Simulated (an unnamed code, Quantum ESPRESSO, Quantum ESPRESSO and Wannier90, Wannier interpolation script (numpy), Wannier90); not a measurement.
# Spin Hall response of ZnAg

Wanted: a Wannier model of ZnAg with spin–orbit coupling and its spin Hall conductivity.

Main program and level: Quantum ESPRESSO and Wannier90; PBE, plane waves, spinors with spin–orbit coupling; Wannier interpolation.

## Step 1: Set-up

Symmetry: Cmmm, No. 65, orthorhombic system. Conventional cell: a = 3.102 Å, b = 4.599 Å, c = 4.429 Å, α = 90.00°, β = 90.00°, γ = 90.00°. Nearest to Zn lie 4 Ag at 2.70 Å and 4 Zn at 2.77 Å. Ag has 4 Zn at 2.70 Å and 4 Ag at 2.77 Å nearest. Farther neighbours are not listed.

The cell is taken from the Materials Project. The cell comes from a database of computed structures and need not be a phase that has been made.

## Step 2: Self-consistent run

A spin Hall current needs spin–orbit coupling here, so the states are spinors from the start. The run fixes the density and the energy scale for the windows of the Wannier step.

Contents of scf.in:

```
&control
  calculation = 'scf', prefix = 'w', outdir = './tmp', pseudo_dir = './pseudo'
/
&system
  ibrav = 0, nat = 2, ntyp = 2
  ecutwfc = 85
  occupations = 'smearing', smearing = 'fd', degauss = 0.003675
  nbnd = 55
  noncolin = .true., lspinorb = .true.
/
&electrons
  conv_thr = 1e-09, mixing_beta = 0.7, mixing_mode = 'plain', electron_maxstep = 100
/
CELL_PARAMETERS angstrom
 1.55083222 -2.29968166 0.00000000
 1.55083222 2.29968166 0.00000000
 0.00000000 0.00000000 4.42916164
ATOMIC_SPECIES
 Zn 1.0 Zn.upf
 Ag 1.0 Ag.upf
ATOMIC_POSITIONS crystal
 Zn 0.50000000 0.50000000 0.50000000
 Ag 0.00000000 0.00000000 0.00000000
K_POINTS automatic
 8 8 5 0 0 0
```

On the command line:

```
OMP_NUM_THREADS=1 mpirun -n 2 pw.x -nk 2 -in scf.in > scf.out
```

What it wrote:

```text
[excerpt: banner, timings and solver notes left out]
Program PWSCF v.7.5 starts
     bravais-lattice index     =            0
     lattice parameter (alat)  =       5.2416  a.u.
     unit-cell volume          =     213.1968 (a.u.)^3
     number of atoms/cell      =            2
     number of atomic types    =            2
     number of electrons       =        39.00
     number of Kohn-Sham states=           55
     kinetic-energy cutoff     =      85.0000  Ry
     charge density cutoff     =     340.0000  Ry
     scf convergence threshold =      1.0E-09
     mixing beta               =       0.7000
     number of iterations used =            8  plain     mixing
     Exchange-correlation= PBE
                           (   1   4   3   4   0   0   0)
     Non magnetic calculation with spin-orbit
     celldm(1)=   5.241603  celldm(2)=   0.000000  celldm(3)=   0.000000
     celldm(4)=   0.000000  celldm(5)=   0.000000  celldm(6)=   0.000000
     crystal axes: (cart. coord. in units of alat)
               a(1) = (   0.559113  -0.829091   0.000000 )
               a(2) = (   0.559113   0.829091   0.000000 )
               a(3) = (   0.000000   0.000000   1.596821 )
     reciprocal axes: (cart. coord. in units 2 pi/alat)
               b(1) = (  0.894274 -0.603070  0.000000 )
               b(2) = (  0.894274  0.603070 -0.000000 )
               b(3) = ( -0.000000  0.000000  0.626244 )
     PseudoPot. # 1 for Zn read from file:
     ./pseudo/Zn.upf
     Pseudo is Norm-conserving + core correction, Zval = 20.0
     Generated using ONCVPSP code by D. R. Hamann
     PseudoPot. # 2 for Ag read from file:
     ./pseudo/Ag.upf
     Pseudo is Norm-conserving + core correction, Zval = 19.0
     Generated using ONCVPSP code by D. R. Hamann
     atomic species   valence    mass     pseudopotential
     Zn               20.00     1.00000     Zn( 1.00)
     Ag               19.00     1.00000     Ag( 1.00)
      8 Sym. Ops., with inversion, found
   Cartesian axes
     site n.     atom                  positions (alat units)
         1        Zn     tau(   1) = (   0.5591130   0.0000000   0.7984106  )
         2        Ag     tau(   2) = (   0.0000000   0.0000000   0.0000000  )
     number of k points=    63  Fermi-Dirac smearing, width (Ry)=  0.0037
                       cart. coord. in units 2pi/alat
        k(    1) = (   0.0000000   0.0000000   0.0000000), wk =   0.0031250
        k(    2) = (   0.0000000   0.0000000   0.1252488), wk =   0.0062500
[... cut ...]
   -62.6708 -62.6708 -42.6833 -42.6833 -37.6189 -37.6189 -37.5689 -37.5689
     8.8034   8.8034   8.9421   8.9421   9.1362   9.1362   9.3175   9.3175
    10.0673  10.0673  10.8143  10.8143  11.5278  11.5278  12.2113  12.2113
    12.4960  12.4960  13.7600  13.7600  14.8779  14.8779  17.8888  17.8888
    21.7262  21.7262  22.4483  22.4483  22.7526  22.7526  27.3672  27.3672
    27.7800  27.7800  28.0148  28.0148  30.8550  30.8550  31.2151
          k =-0.8943 0.0000 0.1252 (  2828 PWs)   bands (ev):
  -109.5147-109.5147 -75.6331 -75.6331 -65.7458 -65.7458 -62.6889 -62.6889
   -62.6708 -62.6708 -42.6833 -42.6833 -37.6189 -37.6189 -37.5690 -37.5690
     8.8701   8.8701   9.0122   9.0122   9.2635   9.2635   9.4106   9.4106
    10.0704  10.0704  10.6760  10.6760  11.1866  11.1866  12.1043  12.1043
    12.4436  12.4436  13.7562  13.7562  15.5895  15.5895  17.6509  17.6509
    21.1196  21.1196  21.3511  21.3511  23.2209  23.2209  27.5629  27.5629
    29.0309  29.0309  29.1938  29.1938  29.5875  29.5875  31.2460
          k =-0.8943 0.0000 0.2505 (  2814 PWs)   bands (ev):
  -109.5147-109.5147 -75.6331 -75.6331 -65.7458 -65.7458 -62.6888 -62.6888
   -62.6708 -62.6708 -42.6834 -42.6834 -37.6190 -37.6190 -37.5691 -37.5691
     8.9729   8.9729   9.1542   9.1542   9.4966   9.4966   9.6783   9.6783
    10.0783  10.0783  10.3410  10.3410  10.7011  10.7011  11.8646  11.8646
    12.4364  12.4364  13.7530  13.7530  17.1588  17.1588  17.2112  17.2112
    19.2676  19.2676  20.5899  20.5899  24.5271  24.5271  27.1641  27.1641
    27.3844  27.3844  30.7882  30.7882  31.8774  31.8774  33.1737
     the Fermi energy is    17.0646 ev
!    total energy              =    -728.04178706 Ry
     estimated scf accuracy    <          1.3E-10 Ry
     smearing contrib. (-TS)   =      -0.00018897 Ry
     internal energy E=F+TS    =    -728.04159809 Ry
     The total energy is F=E-TS. E is the sum of the following terms:
     one-electron contribution =    -382.23596118 Ry
     hartree contribution      =     208.78832518 Ry
     xc contribution           =     -91.26161214 Ry
     ewald contribution        =    -463.33234995 Ry
     convergence has been achieved in   9 iterations
     XML data file, charge density, pseudopotentials, collected wavefunctions
     Called by init_run:
     Called by electrons:
     Called by c_bands:
     Called by *egterg:
     Called by h_psi:
                                        0.00s GPU  (    1119 calls)
     General routines
     Parallel routines
=------------------------------------------------------------------------------=
   JOB DONE.
=------------------------------------------------------------------------------=
=------------------------------------------------------------------------------=
   JOB DONE.
=------------------------------------------------------------------------------=
```

Run time: 1.8 min. Hardware: 2 MPI ranks of Arm Neoverse V2, shared host.

Numbers from this step:

```yaml
fermi_energy: 17.06 eV
```

The run, held to time reversal, converged; its Fermi energy lies at 17.06 eV on this program's zero.

## Step 3: Reference path

A path that lies mostly off the mesh serves as the test of the interpolation.

Contents of bands.in:

```
&control
  calculation = 'bands', prefix = 'w', outdir = './tmp', pseudo_dir = './pseudo', verbosity = 'low'
/
&system
  ibrav = 0, nat = 2, ntyp = 2
  ecutwfc = 85
  occupations = 'smearing', smearing = 'fd', degauss = 0.003675
  nbnd = 55
  noncolin = .true., lspinorb = .true.
/
&electrons
  conv_thr = 1e-09, mixing_beta = 0.7, mixing_mode = 'plain', electron_maxstep = 100, diago_full_acc = .true.
/
CELL_PARAMETERS angstrom
 1.55083222 -2.29968166 0.00000000
 1.55083222 2.29968166 0.00000000
 0.00000000 0.00000000 4.42916164
ATOMIC_SPECIES
 Zn 1.0 Zn.upf
 Ag 1.0 Ag.upf
ATOMIC_POSITIONS crystal
 Zn 0.50000000 0.50000000 0.50000000
 Ag 0.00000000 0.00000000 0.00000000
K_POINTS crystal_b
6
 0.00000000 0.00000000 0.00000000 10
 -0.50000000 0.50000000 0.00000000 10
 -0.36369312 0.63630688 0.00000000 10
 0.36369312 0.36369312 0.00000000 10
 0.00000000 0.00000000 0.00000000 10
 0.00000000 0.00000000 0.50000000 10
```

On the command line:

```
OMP_NUM_THREADS=1 mpirun -n 2 pw.x -nk 2 -in bands.in > bands.out
```

What it wrote:

```text
[excerpt: banner, timings and solver notes left out]
[banner, memory and clock lines left out]
     bravais-lattice index     =            0
     lattice parameter (alat)  =       5.2416  a.u.
     unit-cell volume          =     213.1968 (a.u.)^3
     number of atoms/cell      =            2
     number of atomic types    =            2
     number of electrons       =        39.00
     number of Kohn-Sham states=           55
     kinetic-energy cutoff     =      85.0000  Ry
     charge density cutoff     =     340.0000  Ry
     Exchange-correlation= PBE
[...]
-109.5161-109.5161 -75.6540 -75.6540 -65.7401 -65.7401 -62.6770 -62.6770
   -62.6692 -62.6692 -42.6249 -42.6249 -37.5594 -37.5594 -37.4644 -37.4644
     8.5928   8.5928   9.1836   9.1836   9.5868   9.5868   9.6790   9.6790
     9.6827   9.6827   9.8760   9.8760   9.9104   9.9104  11.0322  11.0322
    11.5261  11.5261  12.3582  12.3582  12.5698  12.5698  12.9372  12.9372
    26.6701  26.6701  28.0488  28.0488  31.4429  31.4429  31.8839  31.8839
    32.4280  32.4280  33.1153  33.1153  34.5756  34.5756  35.0289
     XML data file, pseudopotentials, collected wavefunctions
                                        0.00s GPU  (     794 calls)
                                        0.00s GPU  (     794 calls)
```

Run time: 54 s. Hardware: 2 MPI ranks.

## Step 4: States on the Wannier mesh

This interface needs every point of a uniform mesh, without symmetry, and many empty states for the outer window.

Contents of nscf.in:

```
&control
  calculation = 'nscf', prefix = 'w', outdir = './tmp', pseudo_dir = './pseudo', verbosity = 'low'
/
&system
  ibrav = 0, nat = 2, ntyp = 2
  ecutwfc = 85
  occupations = 'smearing', smearing = 'fd', degauss = 0.003675
  nbnd = 90
  noncolin = .true., lspinorb = .true.
  nosym = .true., noinv = .true.
/
&electrons
  conv_thr = 1e-09, mixing_beta = 0.7, mixing_mode = 'plain', electron_maxstep = 100, diago_full_acc = .true.
/
CELL_PARAMETERS angstrom
 1.55083222 -2.29968166 0.00000000
 1.55083222 2.29968166 0.00000000
 0.00000000 0.00000000 4.42916164
ATOMIC_SPECIES
 Zn 1.0 Zn.upf
 Ag 1.0 Ag.upf
ATOMIC_POSITIONS crystal
 Zn 0.50000000 0.50000000 0.50000000
 Ag 0.00000000 0.00000000 0.00000000
K_POINTS crystal
75
 0.0000000000 0.0000000000 0.0000000000 0.01333333
 0.0000000000 0.0000000000 0.3333333333 0.01333333
 0.0000000000 0.0000000000 0.6666666667 0.01333333
 ... (the rest of the uniform mesh)
```

On the command line:

```
OMP_NUM_THREADS=1 mpirun -n 2 pw.x -nk 2 -in nscf.in > nscf.out
```

What it wrote:

```text
[excerpt: banner, timings and solver notes left out]
[banner, memory and clock lines left out]
     bravais-lattice index     =            0
     lattice parameter (alat)  =       5.2416  a.u.
     unit-cell volume          =     213.1968 (a.u.)^3
     number of atoms/cell      =            2
     number of atomic types    =            2
     number of electrons       =        39.00
     number of Kohn-Sham states=           90
     kinetic-energy cutoff     =      85.0000  Ry
     charge density cutoff     =     340.0000  Ry
[...]
39.7768  39.7768  40.9345  40.9345  41.3507  41.3507  43.6738  43.6738
    43.9237  43.9237  45.5268  45.5268  46.4399  46.4399  46.6714  46.6714
    48.5351  48.5351  49.0504  49.0504  51.6752  51.6752  52.6055  52.6055
    54.2529  54.2529  54.4454  54.4454  55.4516  55.4516  56.8347  56.8347
    58.8374  58.8374
     the Fermi energy is    16.9758 ev
     (compare with:    17.0646 eV, computed in scf)
     XML data file, pseudopotentials, collected wavefunctions
                                        0.00s GPU  (    1348 calls)
                                        0.00s GPU  (    1348 calls)
```

Wall time 3 min (2 MPI ranks); 6 min of CPU time.

## Step 5: Overlaps, projections and spin matrices

Overlaps between neighbouring points give spreads and the position operator; the spin matrices serve the spin current.

Contents of pw2wan.in:

```
&inputpp
  outdir = './tmp', prefix = 'w', seedname = 'w'
  write_mmn = .true., write_amn = .true., write_spn = .true., spn_formatted = .true.
/
```

On the command line:

```
OMP_NUM_THREADS=1 mpirun -n 2 pw2wannier90.x -in pw2wan.in > pw2wannier90.out
```

What it wrote:

```text
[excerpt: banner, timings and solver notes left out]
[banner, memory and clock lines left out]
     Reading nscf_save data
     ./tmp/w.save/
     IMPORTANT: XC functional enforced from input :
     Exchange-correlation= PBE
                           (   1   4   3   4   0   0   0)
     Any further DFT definition will be discarded
     Please, verify this is what you really want
     Reading collected, re-writing distributed wavefunctions
      Spin CASE ( non-collinear )
  Wannier mode is: standalone
  -----------------
  *** Reading nnkp
  -----------------
[...]
0.559113    0.000000    0.798411  1  1  1    1.000000
[... cut ...]
  *** Compute  A projections
  Number of local k points =       75
  AMN calculated
  ---------------
  *** Compute  M
  ---------------
  Number of local k points =       75
  MMN calculated
  ------------------
  *** Compute  Spin
  ------------------
  Number of local k points =       75
  SPIN calculated
  *** Orbital terms are not computed
  *** SHC terms are not computed
  ----------------
  *** Write bands
  ----------------
  *** Plot info is not printed
  *** Parity info is not printed
  ------------
  *** Stop pp
  ------------
     Internal routines:
     Internal routines:
```

It took 47 s on 2 MPI ranks; 94 s of CPU time.

## Step 6: Wannier90

The subspace is chosen for smoothness across the zone with the frozen states kept; with no localisation steps the functions are the projections of the trial orbitals on that subspace.

Contents of w.win:

```
num_wann = 36
num_bands = 74
exclude_bands = 1-16
dis_win_max = 55.4
dis_froz_max = 20.06
dis_num_iter = 100
dis_conv_tol = 1e-7
dis_mix_ratio = 0.8
num_iter = 0
conv_tol = 1e-6
conv_window = 4
num_print_cycles = 50
guiding_centres = true
spinors = true
spn_formatted = true
write_u_matrices = true
begin projections
f=0.500000,0.500000,0.500000:s;p;d
f=0.000000,0.000000,0.000000:s;p;d
end projections
begin unit_cell_cart
ang
 1.55083222 -2.29968166 0.00000000
 1.55083222 2.29968166 0.00000000
 0.00000000 0.00000000 4.42916164
end unit_cell_cart
begin atoms_frac
Zn 0.50000000 0.50000000 0.50000000
Ag 0.00000000 0.00000000 0.00000000
end atoms_frac
mp_grid = 5 5 3
begin kpoints
 0.0000000000 0.0000000000 0.0000000000
 0.0000000000 0.0000000000 0.3333333333
 0.0000000000 0.0000000000 0.6666666667
 ... (the rest of the uniform mesh)
end kpoints
```

On the command line:

```
OMP_NUM_THREADS=1 mpirun -n 2 wannier90.x w > wannier90.out
```

What it wrote:

```text
[excerpt: banners, tables of k-points and intermediate centres left out]
                                    SYSTEM
                                    ------
                              Lattice Vectors (Ang)
                    a_1     1.550832  -2.299682   0.000000
                    a_2     1.550832   2.299682   0.000000
                    a_3     0.000000   0.000000   4.429162
                   Unit Cell Volume:      31.59250  (Ang^3)
                        Reciprocal-Space Vectors (Ang^-1)
                    b_1     2.025746  -1.366099   0.000000
                    b_2     2.025746   1.366099  -0.000000
                    b_3    -0.000000   0.000000   1.418595
 *----------------------------------------------------------------------------*
 |   Site       Fractional Coordinate          Cartesian Coordinate (Ang)     |
 +----------------------------------------------------------------------------+
 | zn   1   0.50000   0.50000   0.50000   |    1.55083   0.00000   2.21458    |
 | ag   1   0.00000   0.00000   0.00000   |    0.00000   0.00000   0.00000    |
 *----------------------------------------------------------------------------*
                                ------------
                                K-POINT GRID
                                ------------
             Grid size =  5 x  5 x  3      Total points =   75
 *---------------------------------- MAIN ------------------------------------*
 |  Number of Wannier Functions               :                36             |
 |  Number of Objective Wannier Functions     :                36             |
 |  Number of input Bloch states              :                74             |
[... cut ...]
  WF centre and spread    4  (  1.550832, -0.000000,  2.214581 )     1.51360421
  WF centre and spread    5  (  1.550832, -0.000000,  2.214581 )     1.62299282
  WF centre and spread    6  (  1.550832,  0.000000,  2.214581 )     1.62299282
  WF centre and spread    7  (  1.550832, -0.000000,  2.214581 )     1.57044291
  WF centre and spread    8  (  1.550832,  0.000000,  2.214581 )     1.57044291
  WF centre and spread    9  (  1.550832, -0.000000,  2.214581 )     0.46174265
  WF centre and spread   10  (  1.550832,  0.000000,  2.214581 )     0.46174265
  WF centre and spread   11  (  1.550832,  0.000000,  2.214581 )     0.49692101
  WF centre and spread   12  (  1.550832, -0.000000,  2.214581 )     0.49692101
  WF centre and spread   13  (  1.550832,  0.000000,  2.214581 )     0.43448348
  WF centre and spread   14  (  1.550832,  0.000000,  2.214581 )     0.43448348
  WF centre and spread   15  (  1.550832, -0.000000,  2.214581 )     0.45148707
  WF centre and spread   16  (  1.550832, -0.000000,  2.214581 )     0.45148707
  WF centre and spread   17  (  1.550832, -0.000000,  2.214581 )     0.45098960
  WF centre and spread   18  (  1.550832, -0.000000,  2.214581 )     0.45098960
  WF centre and spread   19  ( -0.000000, -0.000000,  0.000000 )     2.00039591
  WF centre and spread   20  (  0.000000,  0.000000,  0.000000 )     2.00039591
  WF centre and spread   21  (  0.000000,  0.000000,  0.000000 )     2.01449976
  WF centre and spread   22  ( -0.000000, -0.000000, -0.000000 )     2.01449976
  WF centre and spread   23  (  0.000000, -0.000000,  0.000000 )     1.96878433
  WF centre and spread   24  (  0.000000,  0.000000, -0.000000 )     1.96878433
  WF centre and spread   25  ( -0.000000, -0.000000, -0.000000 )     1.95372467
  WF centre and spread   26  ( -0.000000, -0.000000,  0.000000 )     1.95372467
  WF centre and spread   27  (  0.000000, -0.000000, -0.000000 )     0.65312499
  WF centre and spread   28  (  0.000000,  0.000000, -0.000000 )     0.65312499
  WF centre and spread   29  (  0.000000, -0.000000,  0.000000 )     0.65550368
  WF centre and spread   30  ( -0.000000,  0.000000, -0.000000 )     0.65550368
  WF centre and spread   31  ( -0.000000,  0.000000,  0.000000 )     0.67775439
  WF centre and spread   32  (  0.000000, -0.000000,  0.000000 )     0.67775439
  WF centre and spread   33  ( -0.000000, -0.000000,  0.000000 )     0.65926978
  WF centre and spread   34  ( -0.000000,  0.000000,  0.000000 )     0.65926978
  WF centre and spread   35  ( -0.000000, -0.000000,  0.000000 )     0.64836681
  WF centre and spread   36  ( -0.000000,  0.000000, -0.000000 )     0.64836681
  Sum of centres and spreads ( 27.914980,  0.000000, 39.862455 )    39.92053634
         Spreads (Ang^2)       Omega I      =    22.186804885
        ================       Omega D      =     0.000077648
                               Omega OD     =    17.733653829
    Final Spread (Ang^2)       Omega Total  =    39.920536362
 Writing checkpoint file w.chk... done
 *---------------------------------------------------------------------------*
 |                               PLOTTING                                    |
 *---------------------------------------------------------------------------*
 *===========================================================================*
 *===========================================================================*
 All done: wannier90 exiting
```

Numbers from this step:

```yaml
gauge_invariant_spread: 22.19 Å²
diagonal_spread: 7.76e-5 Å²
off_diagonal_spread: 17.73 Å²
total_spread: 39.92 Å²
```

(Continued in part 2 of 2.)

[Logs and program files are shortened in this print: banners, set-up blocks, solver, clock and traceback lines can be left out without a mark of their own.]

[Logs are printed without paths, hosts, clocks, repeated set-up lines and the standing remarks that a program may print on its own settings, such as how far it seeks lower states.]

[Hosts, paths, dates, database ids (printed as entryN), source tags and the programs' standing remarks are cut or masked in the printed files.]

[Where a cell is said to come from a database of computed structures, the database is the Materials Project.]

[Lattice constants of own cells that a recipe calls measured were typed without a cited source.]
